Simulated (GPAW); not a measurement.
# O K ELNES/XANES of IrO2 (Pa-3) from DFT, part 2 of 4

How does the O K edge of IrO2 (Pa-3) move when the bonds are compressed or stretched?

GPAW 26.7.0; X-ray absorption from dipole matrix elements to empty bands, plane-wave PAW LDA.

So far. Step 2 (Ground state of the crystal): The mesh shows no gap, so the system is treated as a metal and the core electron is put at the Fermi level (neutral cell).

## Step 4: Spectrum with XCH, O atom 5

The holes are 4.9 Å apart. In GPAW the data set carries the hole's charge, so charge=0 means a charged cell and charge=-1 a neutral one. The excited electron is kept in the cell, where it fills the lowest empty states and screens the hole. After the field has converged, empty bands are computed with the density fixed and the dipole matrix elements are summed.

The absorber has 3 Ir at 2.01 Å (trigonal planar, site symmetry 3).

Contents of xas.py:

```python
import numpy as np
from ase import Atoms
from ase.parallel import parprint, paropen
from gpaw import GPAW, PW, FermiDirac, Mixer, MixerDif, setup_paths
from gpaw.test import gen
setup_paths.insert(0, '.')
gen('O', name='fch1s', xcname='LDA', corehole=(1, 0, 1), write_xml=True)
from gpaw.mpi import world
world.barrier()

atoms = Atoms('Ir4O8',
    cell=[[4.90337458, 0, 0],
     [0, 4.90337458, 0],
     [0, 0, 4.90337458]],
    scaled_positions=[[0, 0, 0],
     [0, 0.5, 0.5],
     [0.5, 0, 0.5],
     [0.5, 0.5, 0],
     [0.34986536, 0.34986536, 0.34986536],
     [0.65013464, 0.84986536, 0.15013464],
     [0.15013464, 0.65013464, 0.84986536],
     [0.84986536, 0.15013464, 0.65013464],
     [0.65013464, 0.65013464, 0.65013464],
     [0.34986536, 0.15013464, 0.84986536],
     [0.84986536, 0.34986536, 0.15013464],
     [0.15013464, 0.84986536, 0.34986536]],
    pbc=True)
atoms.calc = calc = GPAW(legacy_gpaw=True, mode=PW(500, force_complex_dtype=True), xc='LDA', setups={4: 'fch1s'},
    kpts={'size': (5, 5, 5), 'gamma': True}, occupations=FermiDirac(0.1),
    charge=-1, mixer=Mixer(0.1, 5, 50), maxiter=150,
    convergence={'density': 0.0001, 'eigenstates': 1e-6}, txt='scf.txt')
energy = atoms.get_potential_energy() + calc.get_reference_energy()
ef = calc.get_fermi_level()
out = dict(energy=energy, fermi=ef, forces=atoms.get_forces().tolist())
parprint(f'all-electron energy {energy:.4f} eV, Fermi level {ef:.4f} eV')
ev = np.array([[calc.get_eigenvalues(k, s) for k in range(len(calc.get_ibz_k_points()))] for s in range(calc.get_number_of_spins())])
out['homo'], out['lumo'], out['counts'] = ev[ev < ef].max(), ev[ev > ef].min(), sorted(set((ev < ef).sum((0, 2)).tolist()))
out['filled'] = (ev[:, 0] < ef).sum(1).tolist()

from ase.units import Ha
from gpaw.xas import dipole_matrix_elements
nb = int(calc.get_number_of_electrons() / 2) + 93
top, nb = nb, nb + 8 + nb // 12
nscf = calc.fixed_density(kpts={'size': (7, 7, 7), 'gamma': True}, nbands=nb,
    convergence={'bands': top, 'eigenstates': 5e-3}, maxiter=60, txt='nscf.txt')
cell = atoms.cell.array
ops = [cell.T @ U.T @ np.linalg.inv(cell.T) for U in nscf.wfs.kd.symmetry.op_scc]
E = np.arange(-6, 34, 0.1)
fwhm = np.interp(E, [4, 25], [0.9, 3.5])
Y, X, zero, highest = 0, 0, 1e9, 1e9
for spin in range(nscf.get_number_of_spins()):
    wfs = nscf.wfs
    mine = wfs.bd.get_slice()  # this rank's bands
    A = dipole_matrix_elements(wfs.setups[4])
    eps = np.zeros((wfs.kd.nibzkpts, nb))
    d = np.zeros((3, A.shape[1], wfs.kd.nibzkpts, nb), complex)
    for kpt in wfs.kpt_u:
        if kpt.s == spin and 4 in kpt.P_ani:
            eps[kpt.k, mine] = kpt.eps_n * Ha
            d[:, :, kpt.k, mine] = (kpt.weight * wfs.nspins / 2) ** 0.5 * np.inner(A, kpt.P_ani[4])
    world.sum(eps)
    world.sum(d)
    T = np.einsum('amkn,bmkn->abkn', d, d.conj()).real
    T = sum(np.einsum('ai,ijkn,bj->abkn', R, T, R) for R in ops) / len(ops)
    empty = eps > ef
    zero, highest = min(zero, eps[empty].min()), min(highest, eps[:, top - 1].min())
    lines = [(eps, T, empty)] if spin == 0 else lines + [(eps, T, empty)]
for eps, T, empty in lines:
    f = np.einsum('aakn->akn', T).reshape(3, -1)
    x = eps.ravel() - zero
    w = np.interp(x, E, fwhm) / 2.35482
    g = np.exp(-0.5 * ((E[:, None] - x) / w) ** 2) / (w * (2 * np.pi) ** 0.5)
    Y = Y + (f * empty.ravel()) @ g.T
    X = X + (f * ~empty.ravel()) @ g.T
out.update(E=E.round(2).tolist(), xas=Y.tolist(), xes=X.tolist(), zero=zero, valid=highest - zero, nk=len(eps), nb=nb)
for i in range(0, len(E), 10):
    parprint(f'{E[i]:7.2f}', *(f'{v:10.3e}' for v in Y[:, i]))
import json
with paropen('out.json', 'w') as f:
    json.dump(out, f)
```

Started as:

```sh
$ OMP_NUM_THREADS=1 mpirun -n 4 gpaw python xas.py
```

Numbers of over 12 decimals in the logs are rounded to 6 here.

The log of the run:

```text
Input parameters:
  charge: -1
  convergence: {density: 0.0001,
                eigenstates: 1e-06}
  kpts: {gamma: True,
         size: (5, 5, 5)}
  maxiter: 150
  mixer: {backend: pulay,
          beta: 0.1,
          method: separate,
          nmaxold: 5,
          weight: 50}
  mode: {ecut: 500.0,
         force_complex_dtype: True,
         name: pw}
  occupations: {fixmagmom: False,
                name: fermi-dirac,
                width: 0.1}
  setups: {4: fch1s}

Initialize ...

[... PAW data sets ...]

Reference energy: -1952521.549668  # eV

Spin-paired calculation

[... convergence settings ...]
Symmetries present (total): 3
  [... symmetry matrices ...]

125 k-points: 5 x 5 x 5 Monkhorst-Pack grid
23 k-points in the irreducible part of the Brillouin zone
       k-points in crystal coordinates                weights
   0:     0.00000000    0.00000000    0.00000000          1/125
   1:     0.20000000    0.00000000   -0.20000000          6/125
   2:     0.20000000    0.00000000    0.00000000          6/125
   3:     0.20000000    0.20000000   -0.20000000          6/125
   4:     0.20000000    0.20000000    0.00000000          6/125
   5:     0.20000000    0.20000000    0.20000000          2/125
   6:     0.40000000   -0.20000000   -0.40000000          6/125
   7:     0.40000000   -0.20000000   -0.20000000          6/125
   8:     0.40000000   -0.20000000    0.00000000          6/125
   9:     0.40000000   -0.20000000    0.20000000          6/125
          ...
  22:     0.40000000    0.40000000    0.40000000          2/125

Wave functions: Plane wave expansion
  Cutoff energy: 500.000 eV
  Number of coefficients (min, max): 2945, 3028
  Pulay-stress correction: 0.000000 eV/Ang^3 (de/decut=0.000000)
  Using FFTW library
  Wavefunction extrapolation:
    Improved wavefunction reuse through dual PAW basis

Occupation numbers: Fermi-Dirac:
  width: 0.1000  # eV

Eigensolver
   Davidson(niter=2)

Densities:
  Coarse grid: 27*27*27 grid
  Fine grid: 54*54*54 grid
  Total Charge: 0.000000

Density mixing:
  Method: separate
  Backend: pulay
  Linear mixing parameter: 0.1
  old densities: 5
  Width of damping distribution: 1.1
  Damping of long wavelength oscillations: 50

[... Hamiltonian set-up ...]
Number of atoms: 12
Number of atomic orbitals: 80
Number of bands in calculation: 70
Number of valence electrons: 109
Bands to converge: occupied

... initialized

Initializing position-dependent things.

Density initialized from atomic densities
Creating initial wave functions:
  70 bands from LCAO basis set

Positions:
   0 Ir     0.000000    0.000000    0.000000    ( 0.0000,  0.0000,  0.0000)
   1 Ir     0.000000    2.451687    2.451687    ( 0.0000,  0.0000,  0.0000)
   2 Ir     2.451687    0.000000    2.451687    ( 0.0000,  0.0000,  0.0000)
   3 Ir     2.451687    2.451687    0.000000    ( 0.0000,  0.0000,  0.0000)
   4 O      1.715521    1.715521    1.715521    ( 0.0000,  0.0000,  0.0000)
   5 O      3.187854    4.167208    0.736166    ( 0.0000,  0.0000,  0.0000)
   6 O      0.736166    3.187854    4.167208    ( 0.0000,  0.0000,  0.0000)
   7 O      4.167208    0.736166    3.187854    ( 0.0000,  0.0000,  0.0000)
   8 O      3.187854    3.187854    3.187854    ( 0.0000,  0.0000,  0.0000)
   9 O      1.715521    0.736166    4.167208    ( 0.0000,  0.0000,  0.0000)
  10 O      4.167208    1.715521    0.736166    ( 0.0000,  0.0000,  0.0000)
  11 O      0.736166    4.167208    1.715521    ( 0.0000,  0.0000,  0.0000)

Unit cell:
           periodic     x           y           z      points  spacing
  1. axis:    yes    4.903375    0.000000    0.000000    27     0.1816
  2. axis:    yes    0.000000    4.903375    0.000000    27     0.1816
  3. axis:    yes    0.000000    0.000000    4.903375    27     0.1816

  Lengths:   4.903375   4.903375   4.903375
  Angles:   90.000000  90.000000  90.000000

Effective grid spacing dv^(1/3) = 0.1816

iter:   1  -125.680787
iter:   2  -119.738945   -1.02  -1.16
iter:   3  -116.351691   -1.33  -1.29
iter:   4  -114.954129   -1.37  -1.42
iter:   5  -114.796011   -2.02  -1.56
iter:   6  -114.579328   -2.10  -1.71
iter:   7  -114.526189   -2.87  -2.03
iter:   8  -114.517779   -3.41  -2.34
iter:   9  -114.516681c  -4.24  -2.77
iter:  10  -114.515766c  -4.74  -2.86
iter:  11  -114.514575c  -4.21  -2.97
iter:  12  -114.514599c  -5.22  -3.50
iter:  13  -114.514608c  -5.87  -3.55
iter:  14  -114.514617c  -6.19c -3.77
iter:  15  -114.514618c  -6.64c -4.02c

Converged after 15 iterations.

Dipole moment: (-0.079241, -0.079241, -0.079241) |e|*Ang

Energy contributions relative to reference atoms: (reference = -1952521.549668)

Kinetic:        +64.769393
Potential:      -65.937096
External:        +0.000000
XC:            -111.501521
Entropy (-ST):   -0.245807
Local:           -1.722489
SIC:             +0.000000
--------------------------
Free energy:   -114.637521
Extrapolated:  -114.514618

Showing only first 2 kpts
 Kpt  Band  Eigenvalues  Occupancy
  0    52      8.51188    1.99999
  0    53      9.62505    1.70717
  0    54      9.93211    0.42578
  0    55      9.93211    0.42578

  1    52      8.72315    1.99996
  1    53      9.46250    1.93469
  1    54      9.87245    0.65875
[...]
Fermi level: 9.80135

No gap
No difference between direct/indirect transitions

Forces in eV/Ang:
  0 Ir   -0.10167   -0.10167   -0.10167
  1 Ir   -2.05602    1.02013    1.14053
  2 Ir    1.14053   -2.05602    1.02013
  3 Ir    1.02013    1.14053   -2.05602
  4 O     0.03131    0.03131    0.03131
  5 O     0.09503   -0.09341    0.01691
  6 O     0.01691    0.09503   -0.09341
  7 O    -0.09341    0.01691    0.09503
  8 O    -0.11006   -0.11006   -0.11006
  9 O    -0.10995    0.27010   -0.11207
 10 O    -0.11207   -0.10995    0.27010
 11 O     0.27010   -0.11207   -0.10995
Scalar-relativistic atomic LDA calculation for O (Oxygen, Z=8)
Core hole in 1s state (1s occupation: 1.0)
300 radial gridpoints.
|------------------------------------------------|
|------------------------------------------------|
[... the atom generator's iteration count ...]

Energy contributions:
-------------------------
Kinetic:      +54.046737
XC:            -5.876031
Potential:   -102.458324
-------------------------
Total:        -54.287618

state      eigenvalue         ekin         rmax
-----------------------------------------------
1s^1.0 :   -21.731873    30.611423        0.127
2s^2.0 :    -1.594915     4.066245        0.801
2p^4.0 :    -1.067100     3.825706        0.682
-----------------------------------------------
(units: Bohr and Hartree)

Generating PAW setup
Kinetic energy of the core from tauc = 30.636371
Cutoffs:
rc(s)=1.300
rc(p)=1.130
rc(d)=1.170
rc(vbar)=1.300
rc(comp)=1.260
rc(nct)=1.300

Kinetic energy of the core states: 30.611423
Charge: 1.0
Core electrons: 1.0
Valence electrons: 6.0
Pseudo-core charge: 0.000198
Shape function alpha=6.299
Pseudo-electron charge 5.280306
state    eigenvalue         norm
--------------------------------
2s(2) :    -1.594915     1.065643
*s    :    -0.594915
2p(4) :    -1.067100     0.787205
*p    :    -0.067100
*d    :     0.000000
--------------------------------

Diagonalizing with gridspacing h=0.050

state   all-electron     PAW
-------------------------------
2s:      -1.594915    -1.596334
2p:      -1.067100    -1.073375
*d:                   -0.060686
*f:                   -0.013559
-------------------------------
all-electron energy -1952636.0643 eV, Fermi level 9.8014 eV
[...]
31.00  5.258e-05  5.258e-05  5.258e-05
  32.00  5.560e-05  5.560e-05  5.560e-05
  33.00  6.064e-05  6.064e-05  6.064e-05
```

Wall time 90 s (4 MPI ranks of Intel Xeon 6975P-C (Granite Rapids), shared host); peak memory 0.5 GiB; 6 min of CPU time.

The O K spectrum, O atom 5, excited-electron core hole (neutral cell) (energy from the lowest empty level; intensity scaled to a mean of 1 over the first 20 eV):

```
E (eV)  intensity
  -2.0       0.00
  -1.5       0.00
  -1.0       0.00
  -0.5       0.02
   0.0       0.09
   0.5       0.31
   1.0       1.33
   1.5       2.14
   2.0       1.51
   2.5       1.93
   3.0       2.95
   3.5       2.25
   4.0       0.75
   4.5       0.12
   5.0       0.06
   5.5       0.11
   6.0       0.19
   6.5       0.33
   7.0       0.56
   7.5       0.91
   8.0       1.32
   8.5       1.66
   9.0       1.78
   9.5       1.72
  10.0       1.58
  10.5       1.38
  11.0       1.14
  11.5       0.97
  12.0       0.95
  12.5       1.03
  13.0       1.11
  13.5       1.13
  14.0       1.09
  14.5       0.98
  15.0       0.84
  15.5       0.72
  16.0       0.67
  16.5       0.67
  17.0       0.69
  17.5       0.68
  18.0       0.62
  18.5       0.53
  19.0       0.46
  19.5       0.42
  20.0       0.41
  20.5       0.43
  21.0       0.47
  21.5       0.53
  22.0       0.59
  22.5       0.64
  23.0       0.68
  23.5       0.69
  24.0       0.67
  24.5       0.64
  25.0       0.61
  25.5       0.59
  26.0       0.58
  26.5       0.59
  27.0       0.62
  27.5       0.65
  28.0       0.69
  28.5       0.73
  29.0       0.77
  29.5       0.79
  30.0       0.80
  30.5       0.81
  31.0       0.82
  31.5       0.84
  32.0       0.86
```

Main maxima below 24 eV (height): 1.5 eV (2.14), 3.1 eV (2.98), 9.0 eV (1.78), 13.4 eV (1.13) and 23.4 eV (0.69). A K edge sees empty p states; the first features are O p mixed into the empty d states of the Ir neighbours, and the broad ones above probably into the cations' higher empty bands.

The total-energy difference is 534.41 eV. One term is added: -8.83 eV, since the hole is spin-paired here and a spin-polarised one costs that much less in the free atom (computed apart). The photon energy is then 525.58 eV. The functional leaves an error in such absolute values: in the free atom LDA prices this hole 4.1 eV below PBE (computed apart), and PBE is itself good to a few eV.

## Step 5: Cell without a hole, the energy reference

The cell changes for the next run, so it gets a reference energy of its own.

The cell differs from the one that the last finished run ended in (a 4.903 → 4.803 Å, b 4.903 → 4.803 Å, c 4.903 → 4.803 Å).

Contents of scf.py:

```python
import numpy as np
from ase import Atoms
from ase.parallel import parprint, paropen
from gpaw import GPAW, PW, FermiDirac, Mixer, MixerDif, setup_paths
from gpaw.test import gen
setup_paths.insert(0, '.')
gen('O', name='nch1s', xcname='LDA', corehole=(1, 0, 0), write_xml=True)
from gpaw.mpi import world
world.barrier()

atoms = Atoms('Ir4O8',
    cell=[[4.80327762, 0, 0],
     [0, 4.80327762, 0],
     [0, 0, 4.80327762]],
    scaled_positions=[[0, 0, 0],
     [0, 0.5, 0.5],
     [0.5, 0, 0.5],
     [0.5, 0.5, 0],
     [0.34986536, 0.34986536, 0.34986536],
     [0.65013464, 0.84986536, 0.15013464],
     [0.15013464, 0.65013464, 0.84986536],
     [0.84986536, 0.15013464, 0.65013464],
     [0.65013464, 0.65013464, 0.65013464],
     [0.34986536, 0.15013464, 0.84986536],
     [0.84986536, 0.34986536, 0.15013464],
     [0.15013464, 0.84986536, 0.34986536]],
    pbc=True)
atoms.calc = calc = GPAW(legacy_gpaw=True, mode=PW(500, force_complex_dtype=True), xc='LDA', setups={4: 'nch1s'},
    kpts={'size': (5, 5, 5), 'gamma': True}, occupations=FermiDirac(0.1),
    charge=0, mixer=Mixer(0.1, 5, 50), maxiter=150,
    convergence={'density': 0.0001, 'eigenstates': 1e-6}, txt='scf.txt')
energy = atoms.get_potential_energy() + calc.get_reference_energy()
ef = calc.get_fermi_level()
out = dict(energy=energy, fermi=ef, forces=atoms.get_forces().tolist())
parprint(f'all-electron energy {energy:.4f} eV, Fermi level {ef:.4f} eV')
ev = np.array([[calc.get_eigenvalues(k, s) for k in range(len(calc.get_ibz_k_points()))] for s in range(calc.get_number_of_spins())])
out['homo'], out['lumo'], out['counts'] = ev[ev < ef].max(), ev[ev > ef].min(), sorted(set((ev < ef).sum((0, 2)).tolist()))
out['filled'] = (ev[:, 0] < ef).sum(1).tolist()
import json
with paropen('out.json', 'w') as f:
    json.dump(out, f)
```

Started as:

```sh
$ OMP_NUM_THREADS=1 mpirun -n 4 gpaw python scf.py
```

The log of the run:

```text
Input parameters:
  convergence: {density: 0.0001,
                eigenstates: 1e-06}
  kpts: {gamma: True,
         size: (5, 5, 5)}
  maxiter: 150
  mixer: {backend: pulay,
          beta: 0.1,
          method: separate,
          nmaxold: 5,
          weight: 50}
  mode: {ecut: 500.0,
         force_complex_dtype: True,
         name: pw}
  occupations: {fixmagmom: False,
                name: fermi-dirac,
[...]
2s(2) :    -0.872866     1.079797
*s    :     0.127134
2p(4) :    -0.337925     0.876472
*p    :     0.662075
*d    :     0.000000
--------------------------------

Diagonalizing with gridspacing h=0.050

state   all-electron     PAW
-------------------------------
2s:      -0.872866    -0.873954
2p:      -0.337925    -0.341740
*d:                    0.050276
*f:                    0.077289
-------------------------------
all-electron energy -1953170.8757 eV, Fermi level 10.8680 eV
[key lines of the parts left out:]
Converged after 16 iterations.
Dipole moment: (-0.000000, -0.000000, -0.000000) |e|*Ang
Free energy:    -98.791192
Fermi level: 10.86803
```

Wall time 19 s (4 MPI ranks); peak memory 0.25 GiB.

Reference energy: -1953170.876 eV with the cores included.

## Step 6: Spectrum with XCH, O atom 5

Shorter bonds are expected to push antibonding states and scattering resonances up, and longer ones down; the cell is scaled to test that.

Changed against the first core-hole run: volume scale from 1 to 0.94.

xas.py: that of step 4 with these lines changed.

```diff
@@ -11,5 +11,5 @@
 atoms = Atoms('Ir4O8',
-    cell=[[4.90337458, 0, 0],
-     [0, 4.90337458, 0],
-     [0, 0, 4.90337458]],
+    cell=[[4.80327762, 0, 0],
+     [0, 4.80327762, 0],
+     [0, 0, 4.80327762]],
     scaled_positions=[[0, 0, 0],
@@ -41,3 +41,3 @@
 from gpaw.xas import dipole_matrix_elements
-nb = int(calc.get_number_of_electrons() / 2) + 93
+nb = int(calc.get_number_of_electrons() / 2) + 89
 top, nb = nb, nb + 8 + nb // 12
```

Started as:

```sh
$ OMP_NUM_THREADS=1 mpirun -n 4 gpaw python xas.py
```

The log of the run:

```text
Input parameters:
  charge: -1
  convergence: {density: 0.0001,
                eigenstates: 1e-06}
  kpts: {gamma: True,
         size: (5, 5, 5)}
  maxiter: 150
  mixer: {backend: pulay,
          beta: 0.1,
          method: separate,
          nmaxold: 5,
          weight: 50}
  mode: {ecut: 500.0,
         force_complex_dtype: True,
         name: pw}
  occupations: {fixmagmom: False,
[...]
*p    :    -0.067100
*d    :     0.000000
--------------------------------

Diagonalizing with gridspacing h=0.050

state   all-electron     PAW
-------------------------------
2s:      -1.594915    -1.596334
2p:      -1.067100    -1.073375
*d:                   -0.060686
*f:                   -0.013559
-------------------------------
all-electron energy -1952636.2172 eV, Fermi level 10.9827 eV
[...]
32.00  5.285e-05  5.285e-05  5.285e-05
  33.00  5.569e-05  5.569e-05  5.569e-05
[key lines of the parts left out:]
Converged after 15 iterations.
Dipole moment: (-0.075897, -0.075897, -0.075897) |e|*Ang
Free energy:   -114.782595
Fermi level: 10.98273
```

Run time: 71 s. Hardware: 4 MPI ranks; peak memory 0.47 GiB; 4.7 min of CPU time.

```
E (eV)  first run  this run
  -2.0       0.00      0.00
  -1.0       0.00      0.00
   0.0       0.09      0.08
   1.0       1.33      0.59
   2.0       1.51      1.94
   3.0       2.95      2.38
   4.0       0.75      1.74
   5.0       0.06      0.08
   6.0       0.19      0.11
   7.0       0.56      0.35
   8.0       1.32      0.95
   9.0       1.78      1.77
  10.0       1.58      1.84
  11.0       1.14      1.32
  12.0       0.95      0.99
  13.0       1.11      1.06
  14.0       1.09      1.09
  15.0       0.84      0.89
  16.0       0.67      0.66
  17.0       0.69      0.67
  18.0       0.62      0.68
  19.0       0.46      0.54
  20.0       0.41      0.41
  21.0       0.47      0.41
  22.0       0.59      0.49
  23.0       0.68      0.60
  24.0       0.67      0.66
  25.0       0.61      0.64
  26.0       0.58      0.58
  27.0       0.62      0.57
  28.0       0.69      0.61
  29.0       0.77      0.68
  30.0       0.80      0.76
  31.0       0.82      0.80
  32.0       0.86      0.81
```

Against the first run the r.m.s. difference is 25 %. A shift of +0.4 eV leaves 7 %. The highest intensity below 16 eV goes from 3.1 eV (2.98) to 3.4 eV (2.95).

The photon energy of the zero moves by +0.25 eV.

[end of part 2 of 4]

[Banner, clock and machine lines of the logs are left out without a mark of their own.]

[Logs are printed without paths, hosts, clocks, repeated set-up lines and the standing remarks that a program may print on its own settings, such as how far it seeks lower states.]

[Hosts, paths, dates, database ids (printed as entryN), source tags and the programs' standing remarks are cut or masked in the printed files.]

[Lists of maxima count a maximum above −3 eV only where it reaches 4 % of the highest in the window and stands out from its surroundings by 2 % of it (1.5 % where it reaches 55 %); shoulders and weaker maxima are passed over, and of the rest the first, up to two pre-edge ones and the few strongest are named.]
